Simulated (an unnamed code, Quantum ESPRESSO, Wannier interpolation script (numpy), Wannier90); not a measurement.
# MnAs: anomalous Hall and Nernst conductivities from Wannier functions, part 3 of 3

Aim: the intrinsic anomalous Hall and Nernst conductivities of MnAs, and how far they are converged.

Quantum ESPRESSO and Wannier90; PBE, plane waves, spinors with spin–orbit coupling; Wannier interpolation.

So far. Step 2 (Self-consistent run): The run ends ferromagnetic, in the typed pattern.

The database entry behind the starting cell differs from later determinations by our own check (0.1 to 0.3 % short, probably kX units), so it need not match the best structure at ambient conditions.

### 9. Berry-phase sums

Level of this step: Wannier interpolation of PBE plane-wave DFT on spinors with spin-orbit coupling, PseudoDojo norm-conserving fully relativistic potentials; rigid bands, intrinsic parts; majority spin along the axis (Wannier interpolation script (numpy)).

The Berry curvature peaks sharply where spin–orbit coupling splits states near the Fermi energy, so the sum is repeated on finer meshes, and a temperature smooths the occupation step.

A script takes Wannier90's subspace and gauge as they are, with no iterations of its own, and reads the exact spin matrices. Pairs of states closer than 0.02 eV are damped in the spin and orbital sums (the key broadening serves the optics alone). Meshes are rounded to multiples of the Wannier mesh, and the results are averaged over the point group, which imposes its zeros and equalities. Vectors are given as (σ_yz, σ_zx, σ_xy). The axis is that of the majority spin, which the programs print as a positive magnetization (up less down electrons); the magnetic moment of electrons points against their spin, so papers that count along it give the other sign.

The input, berry.in:

```
seed = w
model = wannier90
reduce_mesh = true
fermi_energy = 13.53626
temperature = 300
threads = 4
electrons = 24
moments = 3.244 -0.000 0.000  3.244 0.000 -0.000  -0.130 -0.000 0.000  -0.130 -0.000 -0.000
meshes = 24 24 18  48 48 36  72 72 54
outer_window = 0.1 44.14
frozen_window = 0.1 16.54
broadening = 0.1
plane = -0.5 -0.0 -0.5  1 0 0  0 0 1
plane_points = 61
node_window = 0.2
node_mesh = 10
```

Started as:

```bash
$ python berry.py berry.in
```

Log:

```text
Wannier interpolation of Berry-phase quantities

 bands 106, functions 52, k-points 48 (4 4 3), neighbours 8
 states in the outer window: 91 to 105; frozen: 33 to 36
 subspace: Omega_I = 41.8083 A^2 [...]; least singular value of the projections 2.71e-01; [...]; share on the trial orbitals 0.9766
 total spread 70.2048 A^2
   n      centre (A)                     spread (A^2)
   1    0.0000    0.0000    0.0000     2.0518
   2    0.0000    0.0000    0.0000     2.0518
   3    0.0000    0.0000    0.0000     2.3208
   4    0.0000    0.0000    0.0000     2.3208
   5    0.0000    0.0000    0.0000     2.1636
   6    0.0000    0.0000    0.0000     2.1636
[...]
sums are averaged over 8 operations of the point group (4 with time reversal)
 Fermi level of the model for 24 electrons at 300 K: 13.5172 eV (-19 meV from the typed one)
 model ready after 18 s

 anomalous Hall conductivity at the Fermi level (S/cm)
   mesh            T = 0: yz          zx          xy    |  T: yz          zx          xy       seconds   points summed
   24   24   18       -249.0         0.0         0.0  |      -134.0         0.0         0.0      19.3     10368
   48   48   36        -84.0         0.0         0.0  |       -38.0         0.0         0.0      26.8     14448
   72   72   54       -176.1         0.0         0.0  |      -105.2         0.0         0.0      80.3     43680
 mesh 24 24 18: spin Hall z:xy x:yz y:zx    -497.1     -92.5    -311.4; orbital     454.9     988.3    1138.2; Nernst   0.997   0.000   0.000
 mesh 48 48 36: spin Hall z:xy x:yz y:zx    -587.2    -121.8    -194.3; orbital     459.6     974.1    1110.8; Nernst  -0.419   0.000   0.000
 mesh 72 72 54: spin Hall z:xy x:yz y:zx    -508.1    -112.5    -218.4; orbital     464.3     983.7    1150.3; Nernst   0.316   0.000   0.000
 largest part removed by the averaging on the shifted mesh 24 24 18 (noise of model and mesh): ahc 42, shc 120, ohc 29

 at the Fermi level, T = 300 K: states below 24.000, density of states 2.446 /eV a cell
 anomalous Nernst conductivity yz zx xy (A/(m K)):     0.316     0.000     0.000
 plasma energies xx yy zz (eV):    4.710    4.725    5.343
 spin moment of the model (muB):    6.479    0.000    0.000
 orbital moment about the atoms (muB):   0.0744   0.0000   0.0000
 spin Hall conductivity ((hbar/e) S/cm); rows current, columns field
   x         0.0        0.0        0.0
             0.0        0.0     -112.5
             0.0      151.2        0.0
   y         0.0        0.0      -21.1
             0.0        0.0        0.0
          -218.4        0.0        0.0
   z         0.0     -508.1        0.0
           450.3        0.0        0.0
             0.0        0.0        0.0
 orbital (atom-centred) Hall conductivity ((hbar/e) S/cm); rows current, columns field
   x         0.0        0.0        0.0
             0.0        0.0      983.7
             0.0    -1136.7        0.0
   y         0.0        0.0     -989.4
             0.0        0.0        0.0
          1150.3        0.0        0.0
   z         0.0      464.3        0.0
          -465.5        0.0        0.0
             0.0        0.0        0.0
[...]
curvature map on 61 x 61 points: largest |Omega| x y z (A^2)      920.1      536.3     8162.3

 touching points of neighbouring bands within 0.2 eV: 40 found (24 s; the search isn't exhaustive)
    k (fractional)              lower band  E-EF (eV)  Chern number
  -0.1751  -0.1776  -0.5000       25       0.182 line or unresolved
   0.0000  -0.0003   0.2573       22       0.106 line or unresolved
   0.0000   0.0082  -0.2575       22       0.105 line or unresolved
   0.2152  -0.1076  -0.3695       23       0.130       -1
   0.0000   0.1250  -0.0285       24       0.181 line or unresolved
  -0.1713   0.2364   0.5000       23       0.174 line or unresolved
  -0.3678  -0.3743   0.0159       24      -0.032 line or unresolved
   0.0000   0.2056   0.3741       23      -0.141 line or unresolved
   0.0000   0.1321  -0.2931       22      -0.088 line or unresolved
   0.1867  -0.3785   0.5000       25       0.184 line or unresolved
  -0.3819   0.1907   0.5000       25       0.185 line or unresolved
  -0.0612  -0.0593   0.2630       23       0.069       -1
   0.3095  -0.3854  -0.5000       23      -0.008 line or unresolved
   0.3204   0.2791   0.0049       24      -0.021 line or unresolved
   0.3208   0.2780   0.0122       24      -0.023 line or unresolved
  -0.0382   0.0445   0.2586       23       0.115 line or unresolved
  -0.0795   0.0396   0.0000       23       0.121 line or unresolved
   0.0382  -0.0445   0.2586       23       0.115 line or unresolved
  -0.3826   0.3111   0.5000       23       0.013 line or unresolved
  -0.3678  -0.3743  -0.0159       24      -0.032 line or unresolved
   0.3744   0.2455   0.0000       24      -0.058 line or unresolved
   0.2446   0.3777   0.0000       24      -0.059 line or unresolved
  -0.2545   0.1272   0.3976       24       0.148       +1
  -0.2167   0.1083  -0.2345       24       0.123 line or unresolved
   0.1226  -0.2505   0.4190       24       0.166 line or unresolved
  -0.0382  -0.0063   0.2586       23       0.115 line or unresolved
   0.3202   0.4009   0.0080       24      -0.022 line or unresolved
   0.1278  -0.0639  -0.2472       23       0.059       +1
  -0.3531  -0.2876   0.0000       25       0.013 line or unresolved
  -0.2851  -0.3575   0.0000       25       0.011 line or unresolved
  -0.0612   0.1204  -0.2630       23       0.069       -1
   0.3531   0.3594   0.0000       25       0.013 line or unresolved
  -0.3744  -0.2455   0.0000       24      -0.058 line or unresolved
  -0.2446  -0.3777   0.0000       24      -0.059 line or unresolved
   0.2167  -0.1083   0.2345       24       0.123 line or unresolved
   0.3328   0.3336   0.0000       26       0.089 line or unresolved
   0.0000   0.2067   0.3879       23      -0.112 line or unresolved
   0.3205   0.4003  -0.0014       24      -0.021 line or unresolved
  -0.3202  -0.2785  -0.0111       24      -0.022 line or unresolved
   0.3678   0.2579   0.0159       24      -0.032 line or unresolved

 done after 181 s
```

Run time: 3 min. Hardware: 4 threads of Arm Neoverse V1, shared host; peak memory 0.6 GiB.

The model follows the run's bands within 1.5 eV of the Fermi energy to 15 meV r.m.s. and 95 meV at worst, inside the 50 and 400 meV that were set as limits.

On the meshes from coarse to fine the Hall conductivity along the spin axis at 300 K reads -134, -38 and -105 S/cm. The last step changes it by about 64 %, so the sum is not converged.

On the meshes from coarse to fine the spin Hall component x:yz at 300 K reads -92, -122 and -112 (hbar/e) S/cm. The last step changes it by about 8 %.

T = 300 K, mesh [72, 72, 54]. Anomalous Hall conductivity, yz against shift of the Fermi energy, zero at the neutral filling:

```tsv
shift of the Fermi energy (eV)	anomalous Hall conductivity, yz (S/cm)
-1.50	-62
-1.40	-10.7
-1.30	69.8
-1.20	54.3
-1.10	10.4
-1.00	83.5
-0.90	132
-0.80	37.3
-0.65	-134
-0.55	-154
-0.45	-107
-0.35	-20.7
-0.25	-116
-0.15	-93.6
-0.05	-64.4
0.00	-105
0.05	-109
0.15	-138
0.25	4868
0.35	26230
0.45	1142
0.55	-218
0.65	-60.3
0.80	-320
0.90	-612
1.00	-774
1.10	-618
1.20	-350
1.30	-179
1.40	-212
1.50	-441
```

T = 300 K, mesh [72, 72, 54]. The spin Hall conductivity, x:yz by shift of the Fermi energy, zero at the neutral filling:

shift of the Fermi energy (eV), spin Hall conductivity, x:yz ((hbar/e) S/cm) and a bar from the least value:
```
    -1.50         -2 ######################
    -1.40          4 ######################
    -1.35         15 #######################
    -1.25         32 ########################
    -1.20          6 ######################
    -1.10        -35 ####################
    -1.00        -75 #################
    -0.95       -102 ################
    -0.85       -123 ###############
    -0.75       -128 ##############
    -0.70        -97 ################
    -0.60        -16 #####################
    -0.55         -8 #####################
    -0.45        -23 ####################
    -0.35        -66 ##################
    -0.30        -53 ###################
    -0.20        -35 ####################
    -0.10        -60 ##################
    -0.05        -83 #################
     0.00       -112 ###############
     0.05       -130 ##############
     0.10       -148 #############
     0.20       -111 ###############
     0.30        -73 #################
     0.35        -60 ##################
     0.45        -31 ####################
     0.55       -105 ################
     0.60       -168 ############
     0.70       -299 ####
     0.75       -291 #####
     0.85       -246 ########
     0.95       -377 
     1.00       -240 ########
     1.10         30 #######################
     1.20        124 #############################
     1.25         93 ###########################
     1.35         75 ##########################
     1.40        120 #############################
     1.50        144 ##############################
```

Sign(Ω) log10(1 + |Ω|/Å²), Ω along x of the filled states over k along [1.0, 0.0, 0.0] and k along [0.0, 0.0, 1.0].

Ten even steps from '0' (-0.71) to '9' (1.51), each cell a mean:
```
333333333334444444433333333333
333333333334444444433333333333
221114444234444444432444411122
211002444013455554310444200112
122333465000155551000564333221
333333375210355553012573333333
333333366321555555123663333333
333333467433566665334764333333
333333455544584485445554333333
333333444545695596545444333333
333333444455596695554444333333
333333444455596695554444333333
333333444545695596545444333333
333333455544584485445554333333
333333467433566665334764333333
333333366321555555123663333333
333333375210355553012573333333
122333465000155551000564333221
211002444013455554310444200112
221114444234444444432444411122
333333333334444444433333333333
333333333334444444433333333333
```
Columns: k along [1.0, 0.0, 0.0] from -0.5 to 0.5; rows upwards: k along [0.0, 0.0, 1.0] from -0.5 to 0.5.

Touching points found near the Fermi energy:

```tsv
k1	k2	k3	lower band of the model	E - EF (eV)	Chern number (0: line or unresolved)
-0.1751	-0.1776	-0.5	25	0.182	0
0	-3.00e-4	0.2573	22	0.106	0
0	0.0082	-0.2575	22	0.105	0
0.2152	-0.1076	-0.3695	23	0.13	-1
0	0.125	-0.0285	24	0.181	0
-0.1713	0.2364	0.5	23	0.174	0
-0.3678	-0.3743	0.0159	24	-0.032	0
0	0.2056	0.3741	23	-0.141	0
0	0.1321	-0.2931	22	-0.088	0
0.1867	-0.3785	0.5	25	0.184	0
-0.3819	0.1907	0.5	25	0.185	0
-0.0612	-0.0593	0.263	23	0.069	-1
0.3095	-0.3854	-0.5	23	-0.008	0
0.3204	0.2791	0.0049	24	-0.021	0
0.3208	0.278	0.0122	24	-0.023	0
-0.0382	0.0445	0.2586	23	0.115	0
-0.0795	0.0396	0	23	0.121	0
0.0382	-0.0445	0.2586	23	0.115	0
-0.3826	0.3111	0.5	23	0.013	0
-0.3678	-0.3743	-0.0159	24	-0.032	0
0.3744	0.2455	0	24	-0.058	0
0.2446	0.3777	0	24	-0.059	0
-0.2545	0.1272	0.3976	24	0.148	1
-0.2167	0.1083	-0.2345	24	0.123	0
0.1226	-0.2505	0.419	24	0.166	0
-0.0382	-0.0063	0.2586	23	0.115	0
0.3202	0.4009	0.008	24	-0.022	0
0.1278	-0.0639	-0.2472	23	0.059	1
-0.3531	-0.2876	0	25	0.013	0
-0.2851	-0.3575	0	25	0.011	0
-0.0612	0.1204	-0.263	23	0.069	-1
0.3531	0.3594	0	25	0.013	0
-0.3744	-0.2455	0	24	-0.058	0
-0.2446	-0.3777	0	24	-0.059	0
0.2167	-0.1083	0.2345	24	0.123	0
0.3328	0.3336	0	26	0.089	0
0	0.2067	0.3879	23	-0.112	0
0.3205	0.4003	-0.0014	24	-0.021	0
-0.3202	-0.2785	-0.0111	24	-0.022	0
0.3678	0.2579	0.0159	24	-0.032	0
```

### 10. Spin Hall conductivity by postw90

postw90 gives one component by its own formula, as a check of size and sign.

The input, w.win:

```
(the same file with)
berry = true
berry_task = shc
shc_method = qiao
berry_kmesh = 16 16 12
shc_alpha = 1
shc_beta = 2
shc_gamma = 3
kubo_adpt_smr = false
kubo_smr_fixed_en_width = 0.02
fermi_energy_min = 12.5363
fermi_energy_max = 14.5363
fermi_energy_step = 0.1
```

Started as:

```bash
$ OMP_NUM_THREADS=1 mpirun -n 4 postw90.x w > shc.out
```

Log:

```text
[excerpt: banners, tables of k-points and intermediate centres left out]
                                    SYSTEM
                                    ------
                              Lattice Vectors (Ang)
                    a_1     3.710000   0.000000   0.000000
                    a_2    -1.855000   3.212954   0.000000
                    a_3     0.000000   0.000000   5.691000
                   Unit Cell Volume:      67.83706  (Ang^3)
                        Reciprocal-Space Vectors (Ang^-1)
                    b_1     1.693581   0.977789  -0.000000
                    b_2     0.000000   1.955579   0.000000
                    b_3     0.000000  -0.000000   1.104056
 *----------------------------------------------------------------------------*
 |   Site       Fractional Coordinate          Cartesian Coordinate (Ang)     |
 +----------------------------------------------------------------------------+
 | mn   1   0.00000   0.00000   0.00000   |    0.00000   0.00000   0.00000    |
 | mn   2   0.00000   0.00000   0.50000   |    0.00000   0.00000   2.84550    |
 | as   1   0.33333   0.66667   0.25000   |   -0.00000   2.14197   1.42275    |
 | as   2   0.66667   0.33333   0.75000   |    1.85500   1.07098   4.26825    |
 *----------------------------------------------------------------------------*
 *-------------------------------- POSTW90 -----------------------------------*
 |  Number of Wannier Functions               :                52             |
 |  Number of electrons per state             :                 1             |
 |  Scissor shift applied to conduction bands :             0.000             |
 |  Number of valence bands                   :       not defined             |
 |  Fermi energy     :      21 steps from   12.536 to   14.536 eV             |
[... cut ...]
 +----------------------------------------------------------------------------+
 | Completeness relation is fully satisfied [Eq. (B1), PRB 56, 12847 (1997)]  |
 +----------------------------------------------------------------------------+
 |                  b_k Vectors (Ang^-1) and Weights (Ang^2)                  |
 |                  ----------------------------------------                  |
 |            No.         b_k(x)      b_k(y)      b_k(z)        w_b           |
 |            ---        --------------------------------     --------        |
 +----------------------------------------------------------------------------+
 |                           b_k Directions (Ang^-1)                          |
 |                           -----------------------                          |
 |            No.           x           y           z                         |
 |            ---        --------------------------------                     |
 +----------------------------------------------------------------------------+
 Reading restart information from file w.chk :
 written on   at 23:26:01 ... done
 Reading overlaps from w.mmn in get_AA_R
 Reading spin matrices from w.spn in get_SS_R : Created
 Reading spin matrices from w.spn in get_SHC_R : Created
 Reading overlaps from w.mmn in get_SHC_R
 Properties calculated in module  b e r r y
   * Spin Hall Conductivity
     Qiao's SHC (Phys.Rev.B 98.214402)
     Fermi energy scan
 Calculation started
   k-points       wall      diff
 Interpolation grid: 16 16 12
 Using fixed smearing
       fixed smearing width    0.020 eV
 Output data files related to Spin Hall conductivity:
   * w-shc-fermiscan.dat
 All done: postw90 exiting
```

The component asked for, z:xy, has its spin off the axis of the moments.

T = 0 K, mesh [16, 16, 12]. Table of spin Hall conductivity, z:xy by shift of the Fermi energy, zero at the Fermi energy typed for the model:

```tsv
shift of the Fermi energy (eV)	spin Hall conductivity, z:xy ((hbar/e) S/cm)
-1.000	183
-0.900	11.2
-0.800	-111
-0.700	-370
-0.600	6.9
-0.500	-37.3
-0.400	-14.9
-0.300	10.8
-0.200	188
-0.100	-3632
0.000	-1652
0.100	-233
0.200	-1234
0.300	13.2
0.400	21.9
0.500	-121
0.600	297
0.700	-303
0.800	459
0.900	540
1.000	2725
```

The scan is centred on the Fermi energy typed for the model. At zero temperature and on this coarse mesh it is a rough check: at zero shift it gives -1652, and the dense sum at 300 K gave -508 for this component.

### 11. Outcome

```yaml
state: ferromagnetic
anomalous_hall_conductivity_at_300_k_yz_zx_xy: -105, 0, 0 S/cm
anomalous_nernst_conductivity_at_300_k: 0.32, 0, 0 A/(m K), in doubt
spin_hall_conductivity_x_yz_spin_current_field_at_300_k: -112 (hbar/e) S/cm
wannier_functions: 52, miss along the path 15 meV r.m.s. near the Fermi energy
```

What this shows: At 300 K the intrinsic Hall conductivity along the spin axis is -105 S/cm (in doubt, see below). The spin Hall conductivity x:yz is -112 (hbar/e) S/cm (in doubt, see below). In doubt: the Hall value (not converged in the mesh), the Nernst value (not converged in the mesh) and the spin Hall value (on the coarsest mesh the averaging over the point group removed a part that isn't small against it). A shift of the Fermi energy by ±0.1 eV moves the largest component between -109 and -34.2 S/cm, so doping, disorder or another functional can change it much. Narrow spikes in the scan can be artefacts of the mesh. The curvature is concentrated in small spots (up to 920 Å² on the map), which is why the sums need dense meshes. The search found 5 touching points with a Chern number within 0.2 eV of the Fermi energy; their charges sum to -1, so the list is not whole. In the results only the spin Hall component with the spin along the moments is given; where spin–orbit splittings are small, it also hangs on the damping of close pairs (0.02 eV here). Only the intrinsic part is computed; wherever there are carriers, scattering adds side-jump and skew parts of either sign. The typed magnetic state was kept; it was not shown to be the lowest, and a real sample may order otherwise.

[Logs and program files are shortened in this print: banners, set-up blocks, solver, clock and traceback lines can be left out without a mark of their own.]

[Logs are printed without paths, hosts, clocks, repeated set-up lines and the standing remarks that a program may print on its own settings, such as how far it seeks lower states.]

[Hosts, paths, dates, database ids (printed as entryN), source tags and the programs' standing remarks are cut or masked in the printed files.]

[Where a cell is said to come from a database of computed structures, the database is the Materials Project.]

[Lattice constants of own cells that a recipe calls measured were typed without a cited source.]

[This study's Quantum ESPRESSO runs used version 7.5.]
